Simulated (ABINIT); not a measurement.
## MgO (Periclase): making up for missing bands

Aim: few bands, with and without a completion of the sum over empty states, for MgO (Periclase).

Method: PBE and many-body steps on it, plane waves, in ABINIT 10.8.3.

The database entry behind the starting cell differs from later determinations by our own check (about 0.1 % long), so it need not match the best structure at ambient conditions.

### 1. Starting point

Symmetry: Fm-3m, No. 225, cubic system. The conventional cell has a = 4.217 Å, b = 4.217 Å, c = 4.217 Å, α = 90.00°, β = 90.00°, γ = 90.00°. Nearest to Mg lie 6 O at 2.11 Å. Nearest to O lie 6 Mg at 2.11 Å. Farther neighbours and most contacts between anions are not listed.

The cell and positions come from the Crystallography Open Database and are kept as given unless a step says otherwise.

### 2. Empty states on the mesh, 6×6×6 mesh, 174 bands

This step: ABINIT 10.8.3; DFT, PBE, plane waves, norm-conserving pseudopotentials.

The sums over transitions need many empty states on a uniform mesh; this step solves for them.

Input file run.abi:

```
acell 3*1.0 Angstrom
rprim 
  -0.000000000000 2.108500000000 2.108500000000
  2.108500000000 0.000000000000 2.108500000000
  2.108500000000 2.108500000000 0.000000000000
ntypat 2
znucl 12 8
natom 2
typat 1 2
xred 
  0.000000000000 0.000000000000 0.000000000000
  0.500000000000 0.500000000000 0.500000000000
pp_dirpath "pseudos"
pseudos "Mg.upf, O.upf"
ecut 38
ngkpt 6 6 6
nshiftk 1
shiftk 0 0 0
kptopt 1
chksymbreak 0
irdden 1
istwfk *1
nband 174
prtvol 0
optdriver 6
gwr_task "HDIAGO"
paral_kgb 0
occopt 1
indata_prefix "in"
outdata_prefix "out"
tmpdata_prefix "tmp"
```

The run is started by

```console
> OMP_NUM_THREADS=1 mpirun -n 4 abinit run.abi > log
```

The log of the run:

```text
.Version 10.8.3 of ABINIT. v10.8.2 released Aug 2026.

 Symmetries : space group Fm -3 m (#225); Bravais cF (face-center cubic)
[... echo of the input left out ...]
== DATASET  1 ==================================================================
-   mpi_nproc: 4, omp_nthreads: 1 (-1 if OMP is not activated)

--- !DatasetInfo
iteration_state: {dtset: 1, }
dimensions: {natom: 2, nkpt: 16, mband: 174, nsppol: 1, nspinor: 1, nspden: 1, mpw: 1430, }
cutoff_energies: {ecut:  38.0, pawecutdg:  -1.0, }
[...]
Direct band gap semiconductor
 Fundamental gap:     4.733 (eV)
   VBM:     4.693 (eV) at k: [ 0.0000E+00,  0.0000E+00,  0.0000E+00]
   CBM:     9.426 (eV) at k: [ 0.0000E+00,  0.0000E+00,  0.0000E+00]
 Direct gap:         4.733 (eV) at k: [ 0.0000E+00,  0.0000E+00,  0.0000E+00]

== END DATASET(S) ==============================================================
================================================================================

 -outvars: echo values of variables after computation  --------
           etotal      0.0000000000E+00
            nband         174
             nkpt          16
          spgroup         225
 [... the other variables as echoed above ...]

 Calculation completed.
```

It took 9.6 s on 4 MPI ranks of Arm Neoverse V2, shared host; peak memory 0.7 GiB.

This step gave:

* gap: 4.733 eV
* k of the valence top: 0, 0, 0
* k of the conduction bottom: 0, 0, 0
* least direct gap: 4.733 eV
* k points computed: 16
* lowest point of the top converged band, above the valence top: 221.2354 eV

On this mesh the gap is 4.733 eV.

The density comes from a self-consistent run that is not shown.

### 3. Screening, 6×6×6 mesh, 166 bands, screening to 304.8 eV

The RPA dielectric matrix is built and inverted for each q.

This step: RPA screening on PBE, plane waves, norm-conserving pseudopotentials.

Changes to run.abi since step 2:

```diff
@@ -20,10 +20,11 @@
 chksymbreak 0
-irdden 1
 istwfk *1
-nband 174
-prtvol 0
-optdriver 6
-gwr_task "HDIAGO"
-paral_kgb 0
 occopt 1
+irdwfk 1
+optdriver 3
+nband 166
+ecuteps 11.2
+inclvkb 2
+awtr 1
+symchi 1
 indata_prefix "in"
```

The log of the run:

```text
.Version 10.8.3 of ABINIT. v10.8.2 released Aug 2026.

 Symmetries : space group Fm -3 m (#225); Bravais cF (face-center cubic)
[... echo of the input left out ...]
== DATASET  1 ==================================================================
-   mpi_nproc: 4, omp_nthreads: 1 (-1 if OMP is not activated)

--- !DatasetInfo
iteration_state: {dtset: 1, }
dimensions: {natom: 2, nkpt: 16, mband: 166, nsppol: 1, nspinor: 1, nspden: 1, mpw: 1430, }
cutoff_energies: {ecut:  38.0, pawecutdg:  -1.0, }
electrons: {nelect:   1.60000000E+01, charge:   0.00000000E+00, occopt:   1.00000000E+00, tsmear:   1.00000000E-02, }

 SCREENING: Calculation of the susceptibility and dielectric matrices

 Based on a program developped by R.W. Godby, V. Olevano, G. Onida, and L. Reining.
 Incorporated in ABINIT by V. Olevano, G.-M. Rignanese, and M. Torrent.
.Using double precision arithmetic ; gwpc =  8

[... cell and pseudopotentials left out ...]
--------------------------------------------------------------------------------

 ==== K-mesh for the wavefunctions ====
 Number of points in the irreducible wedge :    16
[... list of points left out ...]
 Together with 48 symmetry operations and time-reversal symmetry
 yields   216 points in the full Brillouin Zone.

 ==== Q-mesh for the screening function ====
 Number of points in the irreducible wedge :    16
[... list of points left out ...]
 Together with 48 symmetry operations and time-reversal symmetry
 yields   216 points in the full Brillouin Zone.

 setmesh: FFT mesh size selected  =    24x   24x   24
          total number of points  =        13824

 vcoul_init : cutoff-mode = AUXILIARY_FUNCTION
 q-points for optical limit:   1
     1)      0.000010    0.000020    0.000030

- screening: taking advantage of time-reversal symmetry
- Maximum band index for partially occupied states nbvw = 8
- Remaining bands to be divided among processors   nbcw = 158
- Number of bands treated by each node ~39

 Number of electrons calculated from density =   16.0000; Expected =   16.0000
 average of density, n =  0.126466
 r_s =    1.2359
 omega_plasma =   34.3038 [eV]

 calculating chi0 at frequencies [eV] :
  1    0.000000E+00    0.000000E+00
  2    0.000000E+00    3.430377E+01

--------------------------------------------------------------------------------
  q-point number  1        q = ( 0.000000, 0.000000, 0.000000) [r.l.u.]
--------------------------------------------------------------------------------
[... chi0 elements left out ...]
 For q-point:  0.000010 0.000020 0.000030
  dielectric constant =   3.0343
  dielectric constant without local fields =   3.2587

  Average fulfillment of the sum rule on Im[epsilon] for q-point    1 :     86.09  [%]
[... wings left out ...]
  q-point number  2        q = ( 0.166667, 0.000000, 0.000000) [r.l.u.]
--------------------------------------------------------------------------------
[... chi0 elements left out ...]
  Average fulfillment of the sum rule on Im[epsilon] for q-point    2 :     97.27  [%]

 [... 14 further q-points ...]
```

Elapsed: 2.2 min, on 4 MPI ranks; peak memory 1.1 GiB; 8.6 min of CPU time.

Numbers from this step:

- ε∞ with local fields, on this mesh, along the program's q direction: 3.034
- the same without local fields: 3.259
- plasma frequency: 34.30 eV
- plane waves in the screening matrix: 259

Local fields lower ε∞ by 7 %.

### 4. 166 bands

The self-energy is evaluated for the states that the input lists, and the levels follow from it, in one-shot runs by the linearised quasiparticle equation.

This step: G0W0 on PBE, plane waves, norm-conserving pseudopotentials.

Changes to run.abi since step 3:

```diff
@@ -23,8 +23,15 @@
 irdwfk 1
-optdriver 3
+optdriver 4
 nband 166
+gwcalctyp 0
+ecutsigx 38
+symsigma 1
+nkptgw 1
+kptgw 
+  0.0000000000 0.0000000000 0.0000000000
+bdgw 
+  6 12
 ecuteps 11.2
-inclvkb 2
-awtr 1
-symchi 1
+irdscr 1
+ppmodel 1
 indata_prefix "in"
```

The log of the run:

```text
.Version 10.8.3 of ABINIT. v10.8.2 released Aug 2026.

 Symmetries : space group Fm -3 m (#225); Bravais cF (face-center cubic)
[... echo of the input left out ...]
== DATASET  1 ==================================================================
-   mpi_nproc: 4, omp_nthreads: 1 (-1 if OMP is not activated)

--- !DatasetInfo
iteration_state: {dtset: 1, }
dimensions: {natom: 2, nkpt: 16, mband: 166, nsppol: 1, nspinor: 1, nspden: 1, mpw: 1430, }
cutoff_energies: {ecut:  38.0, pawecutdg:  -1.0, }
electrons: {nelect:   1.60000000E+01, charge:   0.00000000E+00, occopt:   1.00000000E+00, tsmear:   1.00000000E-02, }

 SIGMA: Calculation of the GW corrections

 Based on a program developped by R.W. Godby, V. Olevano, G. Onida, and L. Reining.
 Incorporated in ABINIT by V. Olevano, G.-M. Rignanese, and M. Torrent.
.Using double precision arithmetic ; gwpc =  8

[... cell and pseudopotentials left out ...]
--------------------------------------------------------------------------------

 ==== K-mesh for the wavefunctions ====
 Number of points in the irreducible wedge :    16
[... list of points left out ...]
 Together with 48 symmetry operations and time-reversal symmetry
 yields   216 points in the full Brillouin Zone.

 ==== Q-mesh for screening function ====
 Number of points in the irreducible wedge :    16
[... list of points left out ...]
 Together with 48 symmetry operations and time-reversal symmetry
 yields   216 points in the full Brillouin Zone.

 vcoul_init : cutoff-mode = AUXILIARY_FUNCTION
 q-points for optical limit:   1
     1)      0.000010    0.000020    0.000030
 setmesh: FFT mesh size selected  =    32x   32x   32
          total number of points  =        32768

 Number of electrons calculated from density =   16.0000; Expected =   16.0000
 average of density, n =  0.126466
 r_s =    1.2359
 omega_plasma =   34.3038 [eV]

 === KS Band Gaps ===
  >>>> For spin  1
   Minimum direct gap =   4.7331 [eV], located at k-point      :   0.0000  0.0000  0.0000
   Fundamental gap    =   4.7331 [eV], Top of valence bands at :   0.0000  0.0000  0.0000
                                       Bottom of conduction at :   0.0000  0.0000  0.0000
 SIGMA fundamental parameters:
 PLASMON POLE MODEL  1
 number of plane-waves for SigmaX                 1411
 number of plane-waves for SigmaC and W            259
 number of plane-waves for wavefunctions          1411
 number of bands                                   166
 number of independent spin polarizations            1
 number of spinorial components                      1
 number of k-points in IBZ                          16
 number of q-points in IBZ                          16
 number of symmetry operations                      48
 number of k-points in BZ                          216
 number of q-points in BZ                          216
 number of frequencies for dSigma/dE                 9
 frequency step for dSigma/dE [eV]                0.25
 number of omega for Sigma on real axis              0
 max omega for Sigma on real axis  [eV]           0.00
 zcut for avoiding poles [eV]                     0.10

 EPSILON^-1 parameters (SCR file):
 dimension of the eps^-1 matrix on file            259
 dimension of the eps^-1 matrix used               259
 number of plane-waves for wavefunctions          1411
 number of bands                                   166
 number of q-points in IBZ                          16
 number of frequencies                               2
 number of real frequencies                          1
 number of imag frequencies                          1

 matrix elements of self-energy operator (all in [eV])

 Perturbative Calculation

--- !SelfEnergy_ee
iteration_state: {dtset: 1, }
kpoint     : [   0.000,    0.000,    0.000, ]
spin       : 1
KS_gap     :    4.733
QP_gap     :    7.073
Delta_QP_KS:    2.340
data: !SigmaeeData |
     Band     E0 <VxcDFT>   SigX SigC(E0)      Z dSigC/dE  Sig(E)    E-E0       E
        6   4.693 -20.107 -25.567   3.571   0.805  -0.242 -21.628  -1.521   3.172
        7   4.693 -20.107 -25.567   3.571   0.805  -0.242 -21.628  -1.521   3.172
        8   4.693 -20.107 -25.567   3.571   0.805  -0.242 -21.628  -1.521   3.172
        9   9.426 -13.453  -8.885  -3.608   0.854  -0.172 -12.633   0.820  10.246
       10  20.632  -9.568  -3.679  -4.671   0.862  -0.160  -8.518   1.051  21.683
       11  20.632  -9.568  -3.679  -4.671   0.862  -0.160  -8.518   1.051  21.683
       12  20.632  -9.568  -3.679  -4.671   0.862  -0.160  -8.518   1.051  21.683

== END DATASET(S) ==============================================================
================================================================================

 -outvars: echo values of variables after computation  --------
           etotal      0.0000000000E+00
            nband         166
             nkpt          16
          spgroup         225
 [... the other variables as echoed above ...]

 Calculation completed.
```

The job ended after 14 s (4 MPI ranks; peak memory 1.1 GiB; 56 s of CPU time).

This step gave:

- G0W0 gap on the points computed: 7.074 eV
- starting gap on the mesh: 4.733 eV
- k of the valence top: 0, 0, 0
- k of the conduction bottom: 0, 0, 0
- Z at the valence top: 0.805
- Z at the conduction bottom: 0.854
- least direct G0W0 gap on the computed points: 7.074 eV

The gap on the mesh goes from 4.73 eV to 7.07 eV, a correction of +2.34 eV.

### 5. Screening, 6×6×6 mesh, 22 bands, screening to 304.8 eV

This step: RPA screening on PBE, plane waves, norm-conserving pseudopotentials.

Changes to run.abi since step 4:

```diff
@@ -23,15 +23,8 @@
 irdwfk 1
-optdriver 4
-nband 166
-gwcalctyp 0
-ecutsigx 38
-symsigma 1
-nkptgw 1
-kptgw 
-  0.0000000000 0.0000000000 0.0000000000
-bdgw 
-  6 12
+optdriver 3
+nband 22
 ecuteps 11.2
-irdscr 1
-ppmodel 1
+inclvkb 2
+awtr 1
+symchi 1
 indata_prefix "in"
```

The log of the run:

```text
.Version 10.8.3 of ABINIT. v10.8.2 released Aug 2026.

 Symmetries : space group Fm -3 m (#225); Bravais cF (face-center cubic)
[... echo of the input left out ...]
== DATASET  1 ==================================================================
-   mpi_nproc: 4, omp_nthreads: 1 (-1 if OMP is not activated)

--- !DatasetInfo
iteration_state: {dtset: 1, }
dimensions: {natom: 2, nkpt: 16, mband: 22, nsppol: 1, nspinor: 1, nspden: 1, mpw: 1430, }
cutoff_energies: {ecut:  38.0, pawecutdg:  -1.0, }
electrons: {nelect:   1.60000000E+01, charge:   0.00000000E+00, occopt:   1.00000000E+00, tsmear:   1.00000000E-02, }

 SCREENING: Calculation of the susceptibility and dielectric matrices

 Based on a program developped by R.W. Godby, V. Olevano, G. Onida, and L. Reining.
 Incorporated in ABINIT by V. Olevano, G.-M. Rignanese, and M. Torrent.
.Using double precision arithmetic ; gwpc =  8

[... cell and pseudopotentials left out ...]
--------------------------------------------------------------------------------

 ==== K-mesh for the wavefunctions ====
 Number of points in the irreducible wedge :    16
[... list of points left out ...]
 Together with 48 symmetry operations and time-reversal symmetry
 yields   216 points in the full Brillouin Zone.

 ==== Q-mesh for the screening function ====
 Number of points in the irreducible wedge :    16
[... list of points left out ...]
 Together with 48 symmetry operations and time-reversal symmetry
 yields   216 points in the full Brillouin Zone.

 setmesh: FFT mesh size selected  =    24x   24x   24
          total number of points  =        13824

 vcoul_init : cutoff-mode = AUXILIARY_FUNCTION
 q-points for optical limit:   1
     1)      0.000010    0.000020    0.000030

- screening: taking advantage of time-reversal symmetry
- Maximum band index for partially occupied states nbvw = 8
- Remaining bands to be divided among processors   nbcw = 14
- Number of bands treated by each node ~3

 Number of electrons calculated from density =   16.0000; Expected =   16.0000
 average of density, n =  0.126466
 r_s =    1.2359
 omega_plasma =   34.3038 [eV]

 calculating chi0 at frequencies [eV] :
  1    0.000000E+00    0.000000E+00
  2    0.000000E+00    3.430377E+01

--------------------------------------------------------------------------------
  q-point number  1        q = ( 0.000000, 0.000000, 0.000000) [r.l.u.]
--------------------------------------------------------------------------------
[... chi0 elements left out ...]
 For q-point:  0.000010 0.000020 0.000030
  dielectric constant =   2.9882
  dielectric constant without local fields =   3.2026

  Average fulfillment of the sum rule on Im[epsilon] for q-point    1 :     20.16  [%]
[... wings left out ...]
  q-point number  2        q = ( 0.166667, 0.000000, 0.000000) [r.l.u.]
--------------------------------------------------------------------------------
[... chi0 elements left out ...]
  Average fulfillment of the sum rule on Im[epsilon] for q-point    2 :     44.58  [%]

 [... 14 further q-points ...]
```

It took 15 s on 4 MPI ranks; peak memory 0.49 GiB.

This step gave:

- ε∞ with local fields, on this mesh, along the program's q direction: 2.988
- the same without local fields: 3.203
- plasma frequency: 34.30 eV
- plane waves in the screening matrix: 259

### 6. 22 bands

This step: G0W0 on PBE, plane waves, norm-conserving pseudopotentials.

Changes to run.abi since step 5:

```diff
@@ -23,8 +23,15 @@
 irdwfk 1
-optdriver 3
+optdriver 4
 nband 22
+gwcalctyp 0
+ecutsigx 38
+symsigma 1
+nkptgw 1
+kptgw 
+  0.0000000000 0.0000000000 0.0000000000
+bdgw 
+  6 12
 ecuteps 11.2
-inclvkb 2
-awtr 1
-symchi 1
+irdscr 1
+ppmodel 1
 indata_prefix "in"
```

The log of the run:

```text
.Version 10.8.3 of ABINIT. v10.8.2 released Aug 2026.

 Symmetries : space group Fm -3 m (#225); Bravais cF (face-center cubic)
[... echo of the input left out ...]
== DATASET  1 ==================================================================
-   mpi_nproc: 4, omp_nthreads: 1 (-1 if OMP is not activated)

--- !DatasetInfo
iteration_state: {dtset: 1, }
dimensions: {natom: 2, nkpt: 16, mband: 22, nsppol: 1, nspinor: 1, nspden: 1, mpw: 1430, }
cutoff_energies: {ecut:  38.0, pawecutdg:  -1.0, }
electrons: {nelect:   1.60000000E+01, charge:   0.00000000E+00, occopt:   1.00000000E+00, tsmear:   1.00000000E-02, }

 SIGMA: Calculation of the GW corrections

 Based on a program developped by R.W. Godby, V. Olevano, G. Onida, and L. Reining.
 Incorporated in ABINIT by V. Olevano, G.-M. Rignanese, and M. Torrent.
.Using double precision arithmetic ; gwpc =  8

[... cell and pseudopotentials left out ...]
--------------------------------------------------------------------------------

 ==== K-mesh for the wavefunctions ====
 Number of points in the irreducible wedge :    16
[... list of points left out ...]
 Together with 48 symmetry operations and time-reversal symmetry
 yields   216 points in the full Brillouin Zone.

 ==== Q-mesh for screening function ====
 Number of points in the irreducible wedge :    16
[... list of points left out ...]
 Together with 48 symmetry operations and time-reversal symmetry
 yields   216 points in the full Brillouin Zone.

 vcoul_init : cutoff-mode = AUXILIARY_FUNCTION
 q-points for optical limit:   1
     1)      0.000010    0.000020    0.000030
 setmesh: FFT mesh size selected  =    32x   32x   32
          total number of points  =        32768

 Number of electrons calculated from density =   16.0000; Expected =   16.0000
[...]
number of q-points in BZ                          216
 number of frequencies for dSigma/dE                 9
 frequency step for dSigma/dE [eV]                0.25
 number of omega for Sigma on real axis              0
 max omega for Sigma on real axis  [eV]           0.00
 zcut for avoiding poles [eV]                     0.10

 EPSILON^-1 parameters (SCR file):
 dimension of the eps^-1 matrix on file            259
 dimension of the eps^-1 matrix used               259
 number of plane-waves for wavefunctions          1411
 number of bands                                    22
 number of q-points in IBZ                          16
 number of frequencies                               2
 number of real frequencies                          1
 number of imag frequencies                          1

 matrix elements of self-energy operator (all in [eV])

 Perturbative Calculation

--- !SelfEnergy_ee
iteration_state: {dtset: 1, }
kpoint     : [   0.000,    0.000,    0.000, ]
spin       : 1
KS_gap     :    4.733
QP_gap     :    6.918
Delta_QP_KS:    2.185
data: !SigmaeeData |
     Band     E0 <VxcDFT>   SigX SigC(E0)      Z dSigC/dE  Sig(E)    E-E0       E
        6   4.693 -20.107 -25.567   4.597   0.805  -0.243 -20.802  -0.694   3.999
        7   4.693 -20.107 -25.567   4.597   0.805  -0.243 -20.802  -0.694   3.999
        8   4.693 -20.107 -25.567   4.597   0.805  -0.243 -20.802  -0.694   3.999
        9   9.426 -13.453  -8.885  -2.822   0.854  -0.171 -11.962   1.491  10.917
       10  20.632  -9.568  -3.679  -3.787   0.865  -0.156  -7.750   1.819  22.451
       11  20.632  -9.568  -3.679  -3.787   0.865  -0.156  -7.750   1.819  22.451
       12  20.632  -9.568  -3.679  -3.787   0.865  -0.156  -7.750   1.819  22.451

== END DATASET(S) ==============================================================
================================================================================

 -outvars: echo values of variables after computation  --------
           etotal      0.0000000000E+00
            nband          22
             nkpt          16
          spgroup         225
 [... the other variables as echoed above ...]

 Calculation completed.
```

Wall time 3.5 s (4 MPI ranks); peak memory 0.65 GiB.

This step gave:

| Item | Value |
| --- | --- |
| G0W0 gap on the points computed | 6.918 eV |
| starting gap on the mesh | 4.733 eV |
| k of the valence top | 0, 0, 0 |
| k of the conduction bottom | 0, 0, 0 |
| Z at the valence top | 0.805 |
| Z at the conduction bottom | 0.854 |
| least direct G0W0 gap on the computed points | 6.918 eV |

Against G0W0 in ABINIT (6×6×6 mesh, 166 bands, screening to 304.8 eV, Godby-Needs plasmon pole), the gap moves by −0.156 eV.

(Continued in part 2 of 2.)

[Paths, hosts, dates, memory and timing lines, banners, echoed tables and standing remarks are left out of the program output.]

[Logs are printed without paths, hosts, clocks, repeated set-up lines and the standing remarks that a program may print on its own settings, such as how far it seeks lower states.]

[Runs of the session that timed out or met a known fault of the program may be left out.]

[Hosts, paths, dates, database ids (printed as entryN), source tags and the programs' standing remarks are cut or masked in the printed files.]

[G0W0 gaps are taken among the corrected bands and points alone; a level outside them can change the order at an edge.]

[Where the unnamed code stands beside ABINIT at settings called matched, ABINIT's density can come from a denser mesh and the files from another edition; pairs whose starting gaps differed by over 0.03 eV were left out, so agreement reads better than it is.]
